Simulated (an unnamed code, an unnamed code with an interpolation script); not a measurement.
**K2OsO2Cl4 (I4/mmm): what limits a Wannier interpolation of GW**

Wanted: errors and cost of interpolated bands of K2OsO2Cl4 (I4/mmm) under coarser or faulty settings.

Method: maximally localised Wannier functions, LDA, plane waves, PAW; PAW set soft_1, in the unnamed code.

## (1) Set-up

It takes space group I4/mmm (No. 139, tetragonal). The conventional cell has a = 6.991 Å, b = 6.991 Å, c = 8.752 Å, α = 90.00°, β = 90.00°, γ = 90.00°. K has 8 Cl at 3.30 Å and 4 O at 3.52 Å nearest. Nearest to Os lie 2 O at 1.75 Å and 4 Cl at 2.38 Å. Nearest to Cl lie 1 Os at 2.38 Å and 4 K at 3.30 Å. Nearest to O lie 1 Os at 1.75 Å and 4 K at 3.52 Å. Farther neighbours and most contacts between anions are not listed.

Coordinates:

```cif
data_structure
_symmetry_space_group_name_H-M 'I4/mmm'
_symmetry_Int_Tables_number 139
_cell_length_a 6.9910
_cell_length_b 6.9910
_cell_length_c 8.7520
_cell_angle_alpha 90.000
_cell_angle_beta 90.000
_cell_angle_gamma 90.000
_cell_volume 427.75
loop_
_atom_site_label
_atom_site_type_symbol
_atom_site_symmetry_multiplicity
_atom_site_Wyckoff_symbol
_atom_site_fract_x
_atom_site_fract_y
_atom_site_fract_z
_atom_site_occupancy
K1 K 4 d 0.00000 0.50000 0.25000 1
Os1 Os 2 a 0.00000 0.00000 0.00000 1
Cl1 Cl 8 h 0.24060 0.24060 0.00000 1
O1 O 4 e 0.00000 0.00000 0.19990 1
```

The cell and positions come from the Crystallography Open Database and are kept as given unless a step says otherwise. Spin-orbit coupling is left out unless a step names it.

## (2) Wannier model on 8×8×8

input.yaml

```yaml
crystal:
  lattice:
    - [-3.4955, 3.4955, 4.376]
    - [3.4955, -3.4955, 4.376]
    - [3.4955, 3.4955, -4.376]
  atoms:
    - { symbol: K, position: [0.75, 0.25, 0.5] }
    - { symbol: K, position: [0.25, 0.75, 0.5] }
    - { symbol: Os, position: [0.0, 0.0, 0.0] }
    - { symbol: Cl, position: [0.2406, 0.2406, 0.4812] }
    - { symbol: Cl, position: [0.2406, 0.7594, 0.0] }
    - { symbol: Cl, position: [0.7594, 0.7594, 0.5188] }
    - { symbol: Cl, position: [0.7594, 0.2406, 0.0] }
    - { symbol: O, position: [0.1999, 0.1999, 0.0] }
    - { symbol: O, position: [0.8001, 0.8001, 0.0] }
kpoints:
  mp_grid: { grid: [4, 4, 4] }
hamiltonian:
  xc: lda
  pseudopotentials: { kind: paw, paw: { folder: soft_1 }, xc_functional: pbe }
scf:
  occupations: { method: fixed }
  n_extra_bands: 113
output:
  wannier:
    kmesh: [8, 8, 8]
    projections:
      - { species: Cl, l: p, shell: 3 }
      - { species: O, l: p, shell: 2 }
      - { species: Os, l: d, shell: 5 }
    minimise: true
    write_hr: true
    seedname: w
    conv_tol: 1.0e-06
    max_iter: 20000
    stability_check: false
    disentanglement:
      window: [0.25, 13.02]
      frozen_window: [0.25, 7.8]
      conv_tol: 1.0e-08
```

Launch:

```
dft run input.yaml --threads 8 --pin off --max-ram 18432MiB --backend cpu --events-out ev --progress --plain --runs-dir out
```

Numbers of over 12 decimals in the logs are rounded to 6 here.

The log of the run:

```text
scf.n_extra_bands = 113 over 37 filled bands (N_el = 74.0): the run solves 150 bands
Engine: dft, x86_64-unknown-linux-gnu
Pseudopotentials: kind: paw
Pseudopotential: K, paw, valence charge 9, recommended cutoff 420 eV (normal), soft_1/K.paw
Pseudopotential: Os, paw, valence charge 16, recommended cutoff 420 eV (normal), soft_1/Os.paw
Pseudopotential: Cl, paw, valence charge 7, recommended cutoff 420 eV (normal), soft_1/Cl.paw
Pseudopotential: O, paw, valence charge 6, recommended cutoff 420 eV (normal), soft_1/O.paw
Functional definition: SPW92
  exchange = slater_x
  correlation = pw_c
Crystal: 9 atoms, lattice volume = 213.873 Å³
Basis set: ecut = 420 eV, 4131 PW (Γ)
Bands: 150, of which v1, the nominal top of the filled ones, is band 37 counted from 1 (36 counted from 0)
Symmetry: 16 space group operations
Space group: I4/mmm (ITA 139), of the structure as read, at distance tolerance 6.0e-5 Å
k-points: 13 of 64
Non-local potential: K, projectors of the file, l = 0: 3, l = 1: 2, l = 2: 2
Non-local potential: Os, projectors of the file, l = 0: 3, l = 1: 2, l = 2: 2, l = 3: 1
Non-local potential: Cl, projectors of the file, l = 0: 2, l = 1: 2, l = 2: 1
Non-local potential: O, projectors of the file, l = 0: 2, l = 1: 2, l = 2: 1
PAW form: soft (Blöchl's): semilocal exchange-correlation on the pseudo side does not see the compensation charge
PAW frozen core: K, regenerated for the run's functional, and the local potential with it (the file was generated under x = pbe(κ = 0.804, μ = 0.219515), c = pbe(β = 0.066725))
PAW frozen core: Os, regenerated for the run's functional, and the local potential with it (the file was generated under x = pbe(κ = 0.804, μ = 0.219515), c = pbe(β = 0.066725))
PAW frozen core: Cl, regenerated for the run's functional, and the local potential with it (the file was generated under x = pbe(κ = 0.804, μ = 0.219515), c = pbe(β = 0.066725))
PAW frozen core: O, regenerated for the run's functional, and the local potential with it (the file was generated under x = pbe(κ = 0.804, μ = 0.219515), c = pbe(β = 0.066725))
PAW one-centre angular grid: K, 110 points (default); XC on 64 Gauss nodes
PAW one-centre angular grid: Os, 590 points (default); XC on 64 Gauss nodes
PAW one-centre angular grid: Cl, 110 points (default); XC on 64 Gauss nodes
PAW one-centre angular grid: O, 110 points (default); XC on 64 Gauss nodes
Initial density: superposition of atomic densities (chi_scale 0.1, normalization cell, long waves kept (reshape's long-wave potential 0.01 eV rms))
Initial wavefunctions: pseudopotential atomic-orbital guess
Functional: x = slater, c = lda
SCF iter   1: F=—  HF=-19408.488394 eV  |F-HF|=—  |Δ(HF+E_count)|=         —  Δρ=5.39e-2  dr2=6.99e0  ethr=3.10e-3  ⟨swp⟩=4.0  Hψ=6825  notcnv=0  defer=1430
preconditioner: auto → Resta (q_TF=auto, 2.286 Å⁻¹)  ε∞=1.6  [insulator: Δε(μ)=2.121 eV  Ē_g=26.686 eV  n_scr=42 (ndim 8)  ℏωp=20.0 eV  f_vac=0.016  ε∞_Penn≈1.6]
SCF iter   2: F=—  HF=-19405.543126 eV  |F-HF|=—  |Δ(HF+E_count)|=    2.95e0  Δρ=2.38e-2  dr2=1.16e0  ethr=3.10e-3  ⟨swp⟩=2.0  Hψ=2704  notcnv=0  defer=1440
SCF iter   3: F=—  HF=-19405.448263 eV  |F-HF|=—  |Δ(HF+E_count)|=   9.49e-2  Δρ=2.88e-2  dr2=2.37e0  ethr=1.57e-3  ⟨swp⟩=2.0  Hψ=997  notcnv=0  defer=1436
SCF iter   4: F=—  HF=-19405.102516 eV  |F-HF|=—  |Δ(HF+E_count)|=   3.46e-1  Δρ=7.84e-3  dr2=1.36e-1  ethr=1.57e-3  ⟨swp⟩=2.0  Hψ=2289  notcnv=0  defer=1442
SCF iter   5: F=—  HF=-19405.073351 eV  |F-HF|=—  |Δ(HF+E_count)|=   2.92e-2  Δρ=2.13e-3  dr2=9.14e-3  ethr=1.84e-4  ⟨swp⟩=2.0  Hψ=809  notcnv=0  defer=1443
SCF iter   6: F=—  HF=-19405.071264 eV  |F-HF|=—  |Δ(HF+E_count)|=   2.09e-3  Δρ=5.39e-4  dr2=4.16e-4  ethr=1.24e-5  ⟨swp⟩=2.0  Hψ=965  notcnv=0  defer=1443
SCF iter   7: F=—  HF=-19405.071308 eV  |F-HF|=—  |Δ(HF+E_count)|=   4.41e-5  Δρ=1.75e-4  dr2=4.01e-5  ethr=5.62e-7  ⟨swp⟩=2.0  Hψ=1009  notcnv=0  defer=1423
SCF iter   8: F=—  HF=-19405.071255 eV  |F-HF|=—  |Δ(HF+E_count)|=   5.33e-5  Δρ=2.49e-5  dr2=9.53e-7  ethr=5.42e-8  ⟨swp⟩=1.6  Hψ=1416  notcnv=0  defer=1414
SCF iter   9: F=-19405.071255 eV  HF=-19405.071255 eV  |F-HF|=4.45e-8  |Δ(HF+E_count)|=   4.32e-7  Δρ=6.37e-6  dr2=5.06e-8  ethr=1.35e-10  ⟨swp⟩=15.5  Hψ=16934  notcnv=0
SCF 1 converged in 9 iterations: F = -19405.071255 eV  dr2 = 5.06e-8
[...]
NSCF: frozen V_eff on 63 k-points
the Wannier pass solved 63 of the 512 points of its mesh, and has the states at the others by symmetry: states obtained by the crystal's operations at points that were solved too leave a residual of 7.30e-13 eV (read by the count's bands and the next), within 6.67e-6 eV
SCF converged after 9 iterations
Free energy (F): -19405.071255 eV
Harris-Foulkes:  -19405.071255 eV  (|F-HF|=4.45e-8)
Internal energy: -19405.071255 eV  (E = F + TS)
E sigma→0 (E₀):  -19405.071255 eV
Fermi energy:    3.375430 eV
--- Per-component energies (eV) ---
  E_band       = -766.555719
  E_kinetic    = 1935.501478
  E_local      = -6017.831752  (includes V_loc(G=0)·N_el)
  E_nonlocal   = 471.935750
  E_hartree    = 2237.038499
  E_xc         = -1059.103057
  E_vxc        = -1211.778767  (∫ρ·V_xc dr)
  E_paw        = -13068.629379  (= ΣΔE_a)
  E_vpaw       = -418.457766  (= ΣTr[D̂ρ^β])
  E_aug_tail   = 0.002524  (compensation charges beyond the density's cutoff)
  E_ewald      = -3905.818952
  E_core_change = 1.833634  (= ΣΔE_core)
  E_smearing   = -0.000000  (= −TS)
  E_closure    = 0.000000  (closes the sum)
  Σ components = -19405.071255   (vs F -19405.071255, Δ=0.00e0)
--- Band table (eV; the first three rows and the last of 13) ---
  k-point 0: bands = [... 33 lower, 1.8691, 1.8691, 2.2569, 2.8318, 4.8335, 4.8335, 6.1196, 7.4752, ... 109 higher]
  k-point 1: bands = [... 33 lower, 1.6679, 1.8656, 1.9181, 3.1478, 4.8148, 4.9389, 5.7220, 7.9732, ... 109 higher]
  k-point 2: bands = [... 33 lower, 1.6621, 1.7031, 1.7458, 3.3754, 4.7986, 5.0472, 5.2786, 8.2032, ... 109 higher]
  k-point 12: bands = [... 33 lower, 1.7056, 1.7056, 2.1929, 2.7041, 5.0547, 5.0547, 6.1077, 6.8735, ... 109 higher]
Error: <dir> a combination of the trial orbitals is all but absent from every band inside the outer window at ik = 292: its weight there is 5.1e-15 of the largest combination's or less, which the computation cannot tell from zero, so that the projections give no starting gauge (the trial orbitals are those of output.wannier.projections, and ik = 292 is k-point 293 of the .win and .amn files); widen output.wannier.disentanglement.window
```

Wall time 51 s (8 threads of AMD EPYC 9B14 (Zen 4), shared host); peak memory 6.9 GiB.

Reading the cycles: dr2 is the Hartree energy of the density residual (eV), the measure of convergence; HF is the Harris–Foulkes estimate of the energy, which meets the free energy F at convergence.

The run ended with an error after its SCF cycle had converged; no result of it is taken.

The program's message: “Error: <dir> a combination of the trial orbitals is all but absent from every band inside the outer window at ik = 292: its weight there is 5.1e-15 of the largest combination's or less, which the comp …”

## (3) Wannier model on 8×8×8

input.yaml: that of step 2 with these lines changed.

```diff
@@ -37,3 +37,3 @@
     disentanglement:
-      window: [0.25, 13.02]
+      window: [0.25, 13.21]
       frozen_window: [0.25, 7.8]
```

The log of the run:

```text
scf.n_extra_bands = 113 over 37 filled bands (N_el = 74.0): the run solves 150 bands
Engine: dft, x86_64-unknown-linux-gnu
Pseudopotentials: kind: paw
Pseudopotential: K, paw, valence charge 9, recommended cutoff 420 eV (normal), soft_1/K.paw
Pseudopotential: Os, paw, valence charge 16, recommended cutoff 420 eV (normal), soft_1/Os.paw
Pseudopotential: Cl, paw, valence charge 7, recommended cutoff 420 eV (normal), soft_1/Cl.paw
Pseudopotential: O, paw, valence charge 6, recommended cutoff 420 eV (normal), soft_1/O.paw
Functional definition: SPW92
  exchange = slater_x
  correlation = pw_c
Crystal: 9 atoms, lattice volume = 213.873 Å³
Basis set: ecut = 420 eV, 4131 PW (Γ)
Bands: 150, of which v1, the nominal top of the filled ones, is band 37 counted from 1 (36 counted from 0)
Symmetry: 16 space group operations
Space group: I4/mmm (ITA 139), of the structure as read, at distance tolerance 6.0e-5 Å
k-points: 13 of 64
Non-local potential: K, projectors of the file, l = 0: 3, l = 1: 2, l = 2: 2
Non-local potential: Os, projectors of the file, l = 0: 3, l = 1: 2, l = 2: 2, l = 3: 1
Non-local potential: Cl, projectors of the file, l = 0: 2, l = 1: 2, l = 2: 1
Non-local potential: O, projectors of the file, l = 0: 2, l = 1: 2, l = 2: 1
PAW form: soft (Blöchl's): semilocal exchange-correlation on the pseudo side does not see the compensation charge
PAW frozen core: K, regenerated for the run's functional, and the local potential with it (the file was generated under x = pbe(κ = 0.804, μ = 0.219515), c = pbe(β = 0.066725))
[...]
SCF converged after 9 iterations
Free energy (F): -19405.071255 eV
Harris-Foulkes:  -19405.071255 eV  (|F-HF|=4.45e-8)
Internal energy: -19405.071255 eV  (E = F + TS)
E sigma→0 (E₀):  -19405.071255 eV
Fermi energy:    3.375430 eV
--- Per-component energies (eV) ---
  E_band       = -766.555719
  E_kinetic    = 1935.501478
  E_local      = -6017.831752  (includes V_loc(G=0)·N_el)
  E_nonlocal   = 471.935750
  E_hartree    = 2237.038499
  E_xc         = -1059.103057
  E_vxc        = -1211.778767  (∫ρ·V_xc dr)
  E_paw        = -13068.629379  (= ΣΔE_a)
  E_vpaw       = -418.457766  (= ΣTr[D̂ρ^β])
  E_aug_tail   = 0.002524  (compensation charges beyond the density's cutoff)
  E_ewald      = -3905.818952
  E_core_change = 1.833634  (= ΣΔE_core)
  E_smearing   = -0.000000  (= −TS)
  E_closure    = 0.000000  (closes the sum)
  Σ components = -19405.071255   (vs F -19405.071255, Δ=0.00e0)
--- Band table (eV; the first three rows and the last of 13) ---
  k-point 0: bands = [... 33 lower, 1.8691, 1.8691, 2.2569, 2.8318, 4.8335, 4.8335, 6.1196, 7.4752, ... 109 higher]
  k-point 1: bands = [... 33 lower, 1.6679, 1.8656, 1.9181, 3.1478, 4.8148, 4.9389, 5.7220, 7.9732, ... 109 higher]
  k-point 2: bands = [... 33 lower, 1.6621, 1.7031, 1.7458, 3.3754, 4.7986, 5.0472, 5.2786, 8.2032, ... 109 higher]
  k-point 12: bands = [... 33 lower, 1.7056, 1.7056, 2.1929, 2.7041, 5.0547, 5.0547, 6.1077, 6.8735, ... 109 higher]
Error: <dir> a combination of the trial orbitals is all but absent from every band inside the outer window at ik = 292: its weight there is 5.1e-15 of the largest combination's or less, which the computation cannot tell from zero, so that the projections give no starting gauge (the trial orbitals are those of output.wannier.projections, and ik = 292 is k-point 293 of the .win and .amn files); widen output.wannier.disentanglement.window
```

Wall time 52 s (8 threads); peak memory 6.9 GiB.

The run ended with an error after its SCF cycle had converged; no result of it is taken.

The program's message: “Error: <dir> a combination of the trial orbitals is all but absent from every band inside the outer window at ik = 292: its weight there is 5.1e-15 of the largest combination's or less, which the comp …”

## (4) Wannier model on 8×8×8

Localised functions give a small Hamiltonian that interpolates between mesh points at no cost.

input.yaml: that of step 3 with these lines changed.

```diff
@@ -37,4 +37,4 @@
     disentanglement:
-      window: [0.25, 13.21]
-      frozen_window: [0.25, 7.8]
+      window: [-2.82, 9.8]
+      frozen_window: [-2.82, 6.8]
       conv_tol: 1.0e-08
```

The log of the run:

```text
[...]
Crystal: 9 atoms, lattice volume = 213.873 Å³
Basis set: ecut = 420 eV, 4131 PW (Γ)
Bands: 150, of which v1, the nominal top of the filled ones, is band 37 counted from 1 (36 counted from 0)
Symmetry: 16 space group operations
[...]
k-points: 13 of 64
[...]
SCF iter   1: F=—  HF=-19408.488394 eV  |F-HF|=—  |Δ(HF+E_count)|=         —  Δρ=5.39e-2  dr2=6.99e0  ethr=3.10e-3  ⟨swp⟩=4.0  Hψ=6825  notcnv=0  defer=1430
[...]
SCF iter   9: F=-19405.071255 eV  HF=-19405.071255 eV  |F-HF|=4.45e-8  |Δ(HF+E_count)|=   4.32e-7  Δρ=6.37e-6  dr2=5.06e-8  ethr=1.35e-10  ⟨swp⟩=15.5  Hψ=16934  notcnv=0
SCF 1 converged in 9 iterations: F = -19405.071255 eV  dr2 = 5.06e-8
[...]
NSCF: frozen V_eff on 63 k-points
[...]
SCF converged after 9 iterations
Free energy (F): -19405.071255 eV
[...]
Internal energy: -19405.071255 eV  (E = F + TS)
E sigma→0 (E₀):  -19405.071255 eV
Fermi energy:    3.375430 eV
[...]
--- Band table (eV; the first three rows and the last of 13) ---
  k-point 0: bands = [... 33 lower, 1.8691, 1.8691, 2.2569, 2.8318, 4.8335, 4.8335, 6.1196, 7.4752, ... 109 higher]
  k-point 1: bands = [... 33 lower, 1.6679, 1.8656, 1.9181, 3.1478, 4.8148, 4.9389, 5.7220, 7.9732, ... 109 higher]
  k-point 2: bands = [... 33 lower, 1.6621, 1.7031, 1.7458, 3.3754, 4.7986, 5.0472, 5.2786, 8.2032, ... 109 higher]
  k-point 12: bands = [... 33 lower, 1.7056, 1.7056, 2.1929, 2.7041, 5.0547, 5.0547, 6.1077, 6.8735, ... 109 higher]
Wannier search: line search 1 of at most 20000: gauge-dependent spread (as the search counts it) 0.7875370 Å², largest recent change 1.2e-1 Å² against conv_tol 1.0e-6 Å², 0 stops escaped
```

It took 48 s on 8 threads; peak memory 6.9 GiB; 5.1 min of CPU time.

This step gave:

```
gauge-invariant spread     : 28.41 Å²
diagonal spread            : 3.06e-4 Å²
off-diagonal spread        : 0.5487 Å²
total spread               : 28.96 Å²
least projectability       : 0.4014
localisation steps         : 74
disentanglement steps      : 121
r.m.s. interpolation error : 1.83e-5 eV
r.m.s. error near the gap  : 1.91e-5 eV
```

Near the gap the model misses directly solved bands by 0.0 meV r.m.s. and by 0 meV at most in the window tested. This tests the starting bands, not the corrections carried with them.

Frozen up to 3.42 eV; above it the model need not follow the bands. The electronic bands at the labelled points (eV, zero at the valence-band top):

```
     point  band 34  band 35  band 36  band 37  band 38  band 39  band 40  band 41
         Γ    -1.51    -1.51    -1.12    -0.54     1.46     1.46     2.74     4.22
   halfway    -1.71    -1.51    -1.46    -0.23     1.44     1.56     2.35     4.60
         X    -1.71    -1.67    -1.63     0.00     1.42     1.67     1.90     4.83
   halfway    -1.76    -1.65    -1.61     0.00     1.45     1.62     1.92     4.82
         P    -1.90    -1.60    -1.60     0.00     1.52     1.52     1.94     4.82
   halfway    -1.73    -1.63    -1.57    -0.14     1.52     1.52     2.18     4.64
         N    -1.66    -1.53    -1.53    -0.33     1.51     1.53     2.43     4.46
   halfway    -1.60    -1.51    -1.30    -0.41     1.49     1.50     2.57     4.34
         Γ    -1.51    -1.51    -1.12    -0.54     1.46     1.46     2.74     4.22
   halfway    -1.55    -1.55    -1.15    -0.61     1.55     1.55     2.74     3.85
         M    -1.67    -1.67    -1.18    -0.67     1.68     1.68     2.73     3.50
   halfway    -1.70    -1.66    -1.20    -0.63     1.67     1.68     2.71     3.55
         S    -1.66    -1.64    -1.26    -0.55     1.65     1.66     2.64     3.70
jump to S0    -1.66    -1.64    -1.26    -0.55     1.65     1.66     2.64     3.70
   halfway    -1.53    -1.51    -1.51    -0.33     1.51     1.54     2.44     4.52
         Γ    -1.51    -1.51    -1.12    -0.54     1.46     1.46     2.74     4.22
 jump to X    -1.71    -1.67    -1.63     0.00     1.42     1.67     1.90     4.83
   halfway    -1.69    -1.65    -1.59    -0.13     1.48     1.67     2.12     4.53
         R    -1.69    -1.62    -1.35    -0.43     1.60     1.68     2.52     3.89
 jump to G    -1.69    -1.62    -1.35    -0.43     1.60     1.68     2.52     3.89
   halfway    -1.70    -1.68    -1.22    -0.60     1.66     1.68     2.68     3.60
         M    -1.67    -1.67    -1.18    -0.67     1.68     1.68     2.73     3.50
```

The same for Kohn-Sham, solved directly:

```
point  band 34  band 35  band 36  band 37  band 38  band 39  band 40  band 41
    Γ    -1.51    -1.51    -1.12    -0.54     1.46     1.46     2.74     4.10
    X    -1.71    -1.67    -1.63     0.00     1.42     1.67     1.90     4.83
    P    -1.90    -1.60    -1.60     0.00     1.52     1.52     1.94     4.82
    N    -1.66    -1.53    -1.53    -0.33     1.51     1.53     2.43     4.46
    Γ    -1.51    -1.51    -1.12    -0.54     1.46     1.46     2.74     4.10
    M    -1.67    -1.67    -1.18    -0.67     1.68     1.68     2.73     3.50
    S    -1.66    -1.64    -1.26    -0.55     1.65     1.66     2.64     3.70
   S0    -1.66    -1.64    -1.26    -0.55     1.65     1.66     2.64     3.70
    Γ    -1.51    -1.51    -1.12    -0.54     1.46     1.46     2.74     4.10
    X    -1.71    -1.67    -1.63     0.00     1.42     1.67     1.90     4.83
    R    -1.69    -1.62    -1.35    -0.43     1.60     1.68     2.52     3.89
    G    -1.69    -1.62    -1.35    -0.43     1.60     1.68     2.52     3.89
    M    -1.67    -1.67    -1.18    -0.67     1.68     1.68     2.73     3.50
```

(Continued in part 2 of 2.)

[Paths, hosts, dates, memory and timing lines, banners, echoed tables and standing remarks are left out of the program output.]

[Logs are printed without paths, hosts, clocks, repeated set-up lines and the standing remarks that a program may print on its own settings, such as how far it seeks lower states.]

[Runs of the session that timed out or met a known fault of the program may be left out.]

[Hosts, paths, dates, database ids (printed as entryN), source tags and the programs' standing remarks are cut or masked in the printed files.]
